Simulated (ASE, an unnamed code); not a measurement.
**H11RhC6NClO2 (P-1) (88 atoms): cost and accuracy of settings**

Aim: see how far forces, energy, pressure and gap of H11RhC6NClO2 (P-1) (88 atoms) move when the settings change, and what each change costs. A setting counts as converged where the r.m.s. difference of forces stays under 1 % of the r.m.s. force.

Method: Kohn-Sham DFT, PBE+D3(BJ), PAW (set soft_2), plane waves, in the unnamed code.

## (1) The structure

The cell holds 88 atoms: 44 H, 4 Rh, 24 C, 4 N, 4 Cl and 8 O. Cell: a = 14.410 Å, b = 7.475 Å, c = 10.770 Å, α = 79.2°, β = 76.4°, γ = 61.2°. It derives from H11RhC6NClO2 (P-1), repeated 2×1×1. H11RhC6NClO2, space group P-1, structure from the Crystallography Open Database, 2 x 1 x 1 conventional cells; every coordinate displaced by a Gaussian of 0.02 Å; bonds to H set to neutron lengths (C-H 1.089, N-H 1.015, O-H 0.983, B-H 1.19 Å) where the listed ones are shorter.

As a file:

```xyz
88
Lattice="14.4098 0.0000 0.0000 3.6011 6.5503 0.0000 2.5264 0.9156 10.4299" Properties=species:S:1:pos:R:3 pbc="T T T"
H     7.8316    1.2238    1.2550
H     5.4478    6.2482    9.1997
H     7.7920    1.4521    2.9801
H     5.5494    6.0078    7.4194
H     7.8339    3.6878    0.9390
H     5.4899    3.7824    9.4991
H     9.2378    3.1225    1.8699
H     4.0469    4.3356    8.5319
H     7.8428    3.8954    2.7223
H     5.5050    3.5358    7.6827
H     9.2219    6.6589    2.8603
H     4.0731    0.7939    7.5996
H     9.3930    6.6121    1.1499
H     3.8916    0.8991    9.3238
H     3.4831    1.2829    2.5982
H     9.8960    6.1825    7.8160
H     7.0802    6.2809    1.7565
H     6.2566    1.1992    8.7022
H     3.6663    1.2143    0.8025
H     9.6558    6.2548    9.6241
H     5.8639    2.3193    0.9943
H     7.4874    5.1391    9.4283
Rh    5.1930    3.3281    3.2768
Rh    8.1997    4.1185    7.1503
C     4.3933    4.6479    4.3690
C     8.9365    2.7670    6.0773
C     5.5357    2.3302    4.7386
C     7.7756    5.1130    5.6764
C     7.5199    1.9092    2.0261
C     5.8393    5.5940    8.4188
C     8.1395    3.2136    1.8798
C     5.1530    4.2241    8.5420
C     5.4226    0.6446    1.9147
C     7.9334    6.8160    8.5232
C     3.8787    0.7058    1.7337
C     9.4483    6.7715    8.6784
N     6.0739    1.9778    1.9730
N     7.2793    5.4923    8.4524
Cl    4.6204    4.6715    1.3719
Cl    8.7279    2.8299    9.0554
O    11.2017    5.4870    5.0294
O     2.1551    1.9578    5.4461
O     5.7821    1.6622    5.6089
O     7.5531    5.8125    4.8335
H    15.1026    1.2345    1.2510
H    12.6374    6.2246    9.1688
H    15.0053    1.4642    2.9910
H    12.8049    6.0257    7.4238
H    15.0362    3.7030    0.9379
H    12.7146    3.7539    9.4991
H    16.4482    3.1137    1.8802
H    11.3015    4.3336    8.5701
H    15.0517    3.9181    2.7128
H    12.6650    3.5650    7.7281
H    16.4020    6.6872    2.8543
H    11.3341    0.8444    7.5888
H    16.6285    6.6087    1.1138
H    11.0972    0.8851    9.3181
H    10.6741    1.2640    2.5741
H    17.0383    6.2019    7.8787
H    14.2848    6.2529    1.7751
H    13.4491    1.1899    8.7167
H    10.8562    1.2051    0.8168
H    16.8652    6.2511    9.6318
H    13.0545    2.2740    0.9667
H    14.6994    5.1589    9.4166
Rh   12.3462    3.3768    3.2588
Rh   15.3761    4.1074    7.1145
C    11.6055    4.6686    4.3388
C    16.1344    2.7754    6.0791
C    12.7552    2.3012    4.7363
C    14.9910    5.1407    5.6691
C    14.7384    1.8734    1.9894
C    13.0212    5.5609    8.3972
C    15.3437    3.2486    1.8731
C    12.3881    4.2280    8.5371
C    12.6029    0.6140    1.9265
C    15.1392    6.8596    8.4992
C    11.0798    0.7487    1.7740
C    16.6424    6.7421    8.7116
N    13.2597    1.9566    1.9426
N    14.5043    5.5375    8.4978
Cl   11.8168    4.6243    1.3915
Cl   15.9234    2.7832    9.0538
O     4.0126    5.4896    5.0305
O     9.3741    1.9765    5.4596
O    12.9619    1.6475    5.6064
O    14.7703    5.7684    4.8009
```

Limits known from the start: The main run has no spin polarisation, so moments on Rh can't form in it, and no Hubbard term.

## (2) Plane-wave single point

This run is the reference for what follows, at a cutoff of 420 eV.

Contents of input.yaml:

```yaml
crystal:
  lattice:
    - [14.4098, 0.0, 0.0]
    - [3.60106, 6.5503, 0.0]
    - [2.52639, 0.91565, 10.42989]
  atoms:
    - { symbol: H, position: [0.47991, 0.17001, 0.12033] }
    - { symbol: H, position: [0.01585, 0.83058, 0.88205] }
    - { symbol: H, position: [0.44523, 0.18175, 0.28573] }
    - { symbol: H, position: [0.05604, 0.81774, 0.71136] }
    [... 78 atom lines left out ...]
    - { symbol: Cl, position: [0.6249, 0.68732, 0.13341] }
    - { symbol: Cl, position: [0.87699, 0.30355, 0.86806] }
    - { symbol: O, position: [0.00131, 0.77065, 0.48232] }
    - { symbol: O, position: [0.50164, 0.22857, 0.52346] }
    - { symbol: O, position: [0.7612, 0.17637, 0.53753] }
    - { symbol: O, position: [0.74032, 0.81629, 0.4603] }
kpoints:
  mp_grid: { grid: [1, 2, 1] }
hamiltonian:
  xc: pbe
  dispersion: d3bj
scf:
  occupations: { method: fermi_dirac, width: 0.025 }
output:
  forces: true
  stress: true
  populations: true
  dos:
    method: { smearing: { sigma: 0.1 } }
    de: 0.1
    projected: { site_lists: { C: [C], Cl: [Cl], H: [H], "N": ["N"], O: [O] } }
  eigenvalues: true
  bader: true
  write_density: true
  write_potential: true
  volumetric_format: npy
  elf: true
```

Launch:

```
$ dft run input.yaml --threads 4 --pin off --max-ram 8192MiB --backend cpu --events-out ev --progress --plain --runs-dir out
```

Numbers of over 12 decimals in the logs are rounded to 6 here.

Log:

```text
Engine: dft, aarch64-unknown-linux-gnu
Pseudopotentials: kind: paw
Pseudopotential: H, paw, valence charge 1, recommended cutoff 420 eV (normal), H.paw
Pseudopotential: Rh, paw, valence charge 17, recommended cutoff 420 eV (normal), Rh.paw
Pseudopotential: C, paw, valence charge 4, recommended cutoff 420 eV (normal), C.paw
Pseudopotential: N, paw, valence charge 5, recommended cutoff 420 eV (normal), N.paw
Pseudopotential: Cl, paw, valence charge 7, recommended cutoff 420 eV (normal), Cl.paw
Pseudopotential: O, paw, valence charge 6, recommended cutoff 420 eV (normal), O.paw
[... 5 lines on functional and potentials left out ...]
Crystal: 88 atoms, lattice volume = 984.462 Å³
Basis set: ecut = 420 eV, 19237 PW (Γ), exchange–correlation on 200×100×144 points (8 copies of the dense FFT grid, shifted against one another)
Bands: 240, of which v1, the nominal top of the filled ones, is band 152 counted from 1 (151 counted from 0)
Symmetry: 1 space group operations
Space group: P1 (ITA 1), of the structure as read, at distance tolerance 9.9e-5 Å
k-points: 2
[... 13 lines on functional and potentials left out ...]
Initial density: superposition of atomic densities (neutral atoms: chi_scale 0, normalization atom), corrected by the library's trained network
Initial wavefunctions: pseudopotential atomic-orbital guess
Functional: x = pbe(κ = 0.804, μ = 0.219515), c = pbe(β = 0.066725)
SCF iter   1: F=—  HF=-42740.812209 eV  |F-HF|=—  |Δ(HF+E_count)|=         —  Δρ=1.14e-2  dr2=2.10e0  ethr=1.77e-3  ⟨swp⟩=6.0  Hψ=2130  notcnv=0  defer=26
preconditioner: auto → Resta (q_TF=auto, 2.243 Å⁻¹)  ε∞=3.0  [insulator: Δε(μ)=3.177 eV  Ē_g=13.514 eV  σ=0.025 eV  W_gap=1.00  n_scr=188 (ndim 8)  ℏωp=18.9 eV  f_vac=0.173  D(μ)=0.00/eV (n_scr^D=0)  ε∞_Penn≈3.0]
SCF iter   2: F=—  HF=-42740.603252 eV  |F-HF|=—  |Δ(HF+E_count)|=   2.09e-1  Δρ=1.07e-2  dr2=1.48e0  ethr=6.92e-4  ⟨swp⟩=3.0  Hψ=742  notcnv=0  defer=160
SCF iter   3: F=—  HF=-42740.414905 eV  |F-HF|=—  |Δ(HF+E_count)|=   1.88e-1  Δρ=3.17e-3  dr2=1.63e-1  ethr=4.86e-4  ⟨swp⟩=2.5  Hψ=506  notcnv=0  defer=160
SCF iter   4: F=—  HF=-42740.373183 eV  |F-HF|=—  |Δ(HF+E_count)|=   4.17e-2  Δρ=1.22e-3  dr2=2.47e-2  ethr=5.37e-5  ⟨swp⟩=2.0  Hψ=749  notcnv=0  defer=160
SCF iter   5: F=—  HF=-42740.367851 eV  |F-HF|=—  |Δ(HF+E_count)|=   5.33e-3  Δρ=6.66e-4  dr2=5.79e-3  ethr=8.12e-6  ⟨swp⟩=2.0  Hψ=598  notcnv=0  defer=160
SCF iter   6: F=—  HF=-42740.367363 eV  |F-HF|=—  |Δ(HF+E_count)|=   4.88e-4  Δρ=4.14e-4  dr2=2.41e-3  ethr=1.90e-6  ⟨swp⟩=2.0  Hψ=600  notcnv=0  defer=160
SCF iter   7: F=—  HF=-42740.367186 eV  |F-HF|=—  |Δ(HF+E_count)|=   1.77e-4  Δρ=1.85e-4  dr2=3.28e-4  ethr=7.92e-7  ⟨swp⟩=2.0  Hψ=494  notcnv=0  defer=160
SCF iter   8: F=—  HF=-42740.367232 eV  |F-HF|=—  |Δ(HF+E_count)|=   4.62e-5  Δρ=5.43e-5  dr2=2.76e-5  ethr=1.08e-7  ⟨swp⟩=2.0  Hψ=582  notcnv=0  defer=160
SCF iter   9: F=—  HF=-42740.366927 eV  |F-HF|=—  |Δ(HF+E_count)|=   3.05e-4  Δρ=2.37e-5  dr2=5.20e-6  ethr=9.08e-9  ⟨swp⟩=2.0  Hψ=750  notcnv=0  defer=160
SCF iter  10: F=—  HF=-42740.366929 eV  |F-HF|=—  |Δ(HF+E_count)|=   1.97e-6  Δρ=1.26e-5  dr2=1.80e-6  ethr=1.71e-9  ⟨swp⟩=2.0  Hψ=592  notcnv=0  defer=160
SCF iter  11: F=—  HF=-42740.366930 eV  |F-HF|=—  |Δ(HF+E_count)|=   4.09e-7  Δρ=6.86e-6  dr2=5.62e-7  ethr=5.91e-10  ⟨swp⟩=2.0  Hψ=520  notcnv=0  defer=160
SCF iter  12: F=-42740.366930 eV  HF=-42740.366930 eV  |F-HF|=2.59e-8  |Δ(HF+E_count)|=   6.78e-8  Δρ=2.54e-6  dr2=6.93e-8  ethr=3.29e-11  ⟨swp⟩=15.5  Hψ=3935  notcnv=0
SCF 1 converged in 12 iterations: F = -42740.366930 eV  dr2 = 6.93e-8
  greatest PAW one-centre occupation: 1.000 electrons in one spin orbital (limit 2), on the Rh atom at site 22 (counted from 0), in its partial waves of l = 0
SCF converged after 12 iterations
Free energy (F): -42740.366930 eV
Harris-Foulkes:  -42740.366930 eV  (|F-HF|=2.59e-8)
Internal energy: -42740.366930 eV  (E = F + TS)
E sigma→0 (E₀):  -42740.366930 eV
Fermi energy:    2.730895 eV
--- Per-component energies (eV) ---
  E_band       = -3282.672718
  E_kinetic    = 7636.764777
  E_local      = -30350.712326  (includes V_loc(G=0)·N_el)
  E_nonlocal   = 2845.219037
  E_hartree    = 11396.758269
  E_xc         = -3677.486120
  E_vxc        = -4572.049074  (∫ρ·V_xc dr)
  E_paw        = -21173.264354  (= ΣΔE_a)
  E_vpaw       = -1635.391330  (= ΣTr[D̂ρ^β])
  E_aug_tail   = -0.037557  (compensation charges beyond the density's cutoff)
  E_ewald      = -9411.284767
  E_disp       = -6.323888  (pairwise vdW)
  E_smearing   = -0.000000  (= −TS)
  E_closure    = -0.000000  (closes the sum)
  Σ components = -42740.366930   (vs F -42740.366930, Δ=0.00e0)
--- Forces (eV/Å), atoms counted from 1 ---
  atom   1  H      0.40173659    -0.49397815    -0.56075530
  atom   2  H      0.17166644     0.32801458     0.14954711
  atom   3  H      0.10033999    -0.19724435     0.22280029
  atom   4  H      0.15162377     0.12849321     0.62609978
  atom   5  H      0.02781101     0.12433999    -0.04699574
  atom   6  H     -0.32228911    -0.16120754    -0.23061404
  atom   7  H     -0.15621259     0.13366782     0.03913722
  atom   8  H      0.55403246    -0.17161570    -0.00374501
  atom   9  H      0.23518994    -0.32789654    -0.54012568
  atom  10  H     -0.58232962     0.83225906     1.15533680
  atom  11  H      0.14811556     0.15601966    -0.14915815
  atom  12  H     -0.00570412     0.07971680    -0.19165687
  atom  13  H      1.38058174    -1.21578767    -1.99124714
  atom  14  H     -0.01573638    -0.49141147    -0.05658561
[...]
atom  87  O      1.06824599    -3.26068124     4.38717021
  atom  88  O     -1.56867001     4.51095225    -6.24017678
  max |Σ_I F_I| component: 3.79e-5 eV/Å
--- Stress (GPa, compression-positive) ---
        1.259623      -1.215314      -0.131656
       -1.215315       4.788840      -1.050994
       -0.131656      -1.050994       3.768627
  P = ⅓ Tr σ = 3.2724 GPa (32.724 kbar)
--- Band table (eV) ---
  k-point 0: bands = ["-76.5519", "-76.5377", "-76.4997", "-76.4244", [... 224 levels ...], "11.2945", "11.4126", "11.4630", "11.5882", "11.6033", "11.6240", "11.6544", "11.7696", "11.8262", "11.9410", "12.0046", "12.0878"]
  k-point 1: bands = ["-76.5519", "-76.5377", "-76.4997", "-76.4244", [... 224 levels ...], "11.3609", "11.4326", "11.4676", "11.6092", "11.6437", "11.7038", "11.7404", "11.7991", "11.9057", "11.9296", "12.0027", "12.0936"]
--- Löwdin populations: 88 sites ---
  site symbol       q [e]
     0      H      0.8098
     1      H      0.8135
     2      H      0.8114
[...]
87      O      6.1251
  spilling = 0.010063 (of n_electrons = 304.000000)
--- Bader charges: 88 sites ---
  site symbol  charge [e]  shift [e]
     0      H      0.0317     0.0084
     1      H      0.0482     0.0085
     2      H      0.0243     0.0083
[...]
87      O     -1.1886     0.0065
  estimated error of the sums over rays = 4.9e-4 e
```

Elapsed: 5.6 min, on 4 threads of Arm Neoverse V1, shared host; peak memory 2.4 GiB; 22 min of CPU time.

In the SCF lines HF is the Harris–Foulkes energy and dr2 the Hartree energy of the density residual, in eV; the loop may stop once dr2 is under the threshold and the program's other checks hold. Hψ counts applications of the Hamiltonian.

The run gave:

```yaml
free_energy: -42740.3669 eV
free_energy_per_atom: -485.6860 eV/atom
scf_cycles: 12
pressure: 3.272 GPa
r_m_s_force_component: 1.404 eV/Å
longest_force: 7.858 eV/Å
fermi_energy: 2.731 eV
spacing_of_highest_filled_and_lowest_empty_level: 2.879 eV
spilling_of_the_projection: 0.01006
```

The r.m.s. force component of 1.4 eV/Å and the pressure of 3.3 GPa set the scale for the differences below.

## (3) Functional r2SCAN+D3(BJ) (500 eV)

The meta-GGA r2SCAN uses the kinetic energy density as well as the density and its gradient. Besides, the parameters of the dispersion term change with the functional and the cutoff goes from 420 to 500 eV.

This step: Kohn-Sham DFT, r2SCAN+D3(BJ), PAW (set soft_2), plane waves (unnamed code).

input.yaml, the sections that differ from step 2:

```yaml
hamiltonian:
  xc: r2scan
  dispersion: d3bj
output:
  forces: true
  stress: true
  populations: true
  dos:
    method: { smearing: { sigma: 0.08 } }
    de: 0.1
    projected: { site_lists: { C: [C], Cl: [Cl], H: [H], "N": ["N"], O: [O] } }
  eigenvalues: true
# crystal, kpoints, scf: as in step 2
```

Log:

```text
Warning: the engine holds no damping parameters fitted to this dispersion correction and functional, so the run takes those fitted to r2scan beside the three-body term, which d3bj leaves out (hamiltonian.dispersion, under Limitations)
[...]
Crystal: 88 atoms, lattice volume = 984.462 Å³
Basis set: ecut = 500 eV, 25005 PW (Γ), exchange–correlation on 432×240×320 points (64 copies of the dense FFT grid, shifted against one another)
Bands: 240, of which v1, the nominal top of the filled ones, is band 152 counted from 1 (151 counted from 0)
Symmetry: 1 space group operations
[...]
k-points: 2
[...]
SCF iter   1: F=—  HF=-42838.452898 eV  |F-HF|=—  |Δ(HF+E_count)|=         —  Δρ=1.22e-2  dr2=2.14e0  dr2_τ=7.34e0  ethr=1.77e-3  ⟨swp⟩=6.0  Hψ=2142  notcnv=0  defer=48
[...]
SCF iter  11: F=—  HF=-42837.031980 eV  |F-HF|=—  |Δ(HF+E_count)|=   5.81e-8  Δρ=5.50e-6  dr2=3.40e-7  dr2_τ=3.04e-8  ethr=5.73e-10  ⟨swp⟩=2.0  Hψ=520  notcnv=0  defer=160
SCF iter  12: F=-42837.031980 eV  HF=-42837.031980 eV  |F-HF|=4.58e-9  |Δ(HF+E_count)|=   1.20e-7  Δρ=2.34e-6  dr2=6.49e-8  dr2_τ=6.29e-9  ethr=3.29e-11  ⟨swp⟩=13.5  Hψ=2873  notcnv=0
SCF 1 converged in 12 iterations: F = -42837.031980 eV  dr2 = 6.49e-8
[...]
SCF converged after 12 iterations
Free energy (F): -42837.031980 eV
[...]
Internal energy: -42837.031980 eV  (E = F + TS)
E sigma→0 (E₀):  -42837.031980 eV
Fermi energy:    2.595212 eV
[...]
Σ components = -42837.031980   (vs F -42837.031980, Δ=0.00e0)
--- Forces (eV/Å), atoms counted from 1 ---
  atom   1  H      0.34081036    -0.34719353    -0.41512080
  atom   2  H      0.26582367     0.19904188     0.00339517
  atom   3  H      0.03755219    -0.11198197     0.04999361
  atom   4  H      0.21781136     0.06933276     0.80401517
[...]
atom  88  O     -1.38120197     3.97414941    -5.48433412
  max |Σ_I F_I| component: 4.97e-5 eV/Å
--- Stress (GPa, compression-positive) ---
        0.121081      -0.870884      -0.066003
       -0.870885       3.039985      -1.052433
       -0.066003      -1.052434       1.637603
  P = ⅓ Tr σ = 1.5996 GPa (15.996 kbar)
--- Band table (eV) ---
[...]
--- Löwdin populations: 88 sites ---
  site symbol       q [e]
     0      H      0.8122
     1      H      0.8156
     2      H      0.8153
[...]
87      O      6.1456
  spilling = 0.010049 (of n_electrons = 304.000000)
```

The job ended after 59 s (4 threads; peak memory 4.5 GiB).

Notices of the run: dispersion damping borrowed.

Forces differ from the reference by 245 meV/Å r.m.s., 17 % of their size; the pressure by -1.7 GPa and the gap by +0.34 eV.

## (4) Own harder PAW set (930 eV)

The potentials are swapped, which tests an error that a higher cutoff doesn't remove. Both sets freeze the same number of core electrons. Besides, the cutoff goes from 420 to 930 eV.

This step: Kohn-Sham DFT, PBE+D3(BJ), PAW (dft set), plane waves (unnamed code).

Edit input.yaml of step 3 so:

```diff
@@ -10,4 +10,5 @@
 hamiltonian:
-  xc: r2scan
+  xc: pbe
   dispersion: d3bj
+  pseudopotentials: { kind: paw, source: dft }
 scf:
```

Log:

```text
[...]
Crystal: 88 atoms, lattice volume = 984.462 Å³
Basis set: ecut = 930 eV, 63421 PW (Γ), exchange–correlation on 324×180×240 points (8 copies of the dense FFT grid, shifted against one another)
Bands: 240, of which v1, the nominal top of the filled ones, is band 152 counted from 1 (151 counted from 0)
Symmetry: 1 space group operations
[...]
k-points: 2
[...]
SCF iter   1: F=—  HF=-42809.384546 eV  |F-HF|=—  |Δ(HF+E_count)|=         —  Δρ=1.27e-1  dr2=2.12e2  ethr=3.10e-3  ⟨swp⟩=6.0  Hψ=2234  notcnv=0  defer=60
[...]
SCF iter  14: F=—  HF=-42744.338450 eV  |F-HF|=—  |Δ(HF+E_count)|=   5.61e-7  Δρ=4.27e-6  dr2=1.90e-7  ethr=6.33e-10  ⟨swp⟩=2.0  Hψ=582  notcnv=0  defer=160
SCF iter  15: F=-42744.338450 eV  HF=-42744.338450 eV  |F-HF|=1.26e-8  |Δ(HF+E_count)|=   1.82e-7  Δρ=2.31e-6  dr2=5.07e-8  ethr=3.29e-11  ⟨swp⟩=19.0  Hψ=4181  notcnv=0
SCF 1 converged in 15 iterations: F = -42744.338450 eV  dr2 = 5.07e-8
[...]
SCF converged after 15 iterations
Free energy (F): -42744.338450 eV
[...]
Internal energy: -42744.338450 eV  (E = F + TS)
E sigma→0 (E₀):  -42744.338450 eV
Fermi energy:    2.730188 eV
[...]
Σ components = -42744.338450   (vs F -42744.338450, Δ=0.00e0)
--- Forces (eV/Å), atoms counted from 1 ---
  atom   1  H      0.40040409    -0.49073242    -0.55580909
  atom   2  H      0.17277678     0.32533279     0.14583902
  atom   3  H      0.10074152    -0.19638613     0.21890202
  atom   4  H      0.15072277     0.12822261     0.62791217
[...]
atom  88  O     -1.58426522     4.55374240    -6.29742653
  max |Σ_I F_I| component: 7.16e-5 eV/Å
--- Stress (GPa, compression-positive) ---
        1.271214      -1.214305      -0.127530
       -1.214305       4.801198      -1.058970
       -0.127530      -1.058970       3.763903
  P = ⅓ Tr σ = 3.2788 GPa (32.788 kbar)
--- Band table (eV) ---
[...]
--- Löwdin populations: 88 sites ---
  site symbol       q [e]
     0      H      0.8157
     1      H      0.8193
     2      H      0.8169
[...]
87      O      6.1494
  spilling = 0.010026 (of n_electrons = 304.000000)
```

It took 98 s on 4 threads; peak memory 5.6 GiB.

The program notes that it cut back its work space to fit the memory limit.

Keys that differ from the reference: hamiltonian.pseudopotentials.kind = "paw" and hamiltonian.pseudopotentials.source = "dft".

Forces differ from the reference by 15 meV/Å r.m.s., 1.1 % of their size.

[end of part 1 of 3]

[Logs are printed without paths, hosts, clocks, repeated set-up lines and the standing remarks that a program may print on its own settings, such as how far it seeks lower states.]

[Hosts, paths, dates, database ids (printed as entryN), source tags and the programs' standing remarks are cut or masked in the printed files.]
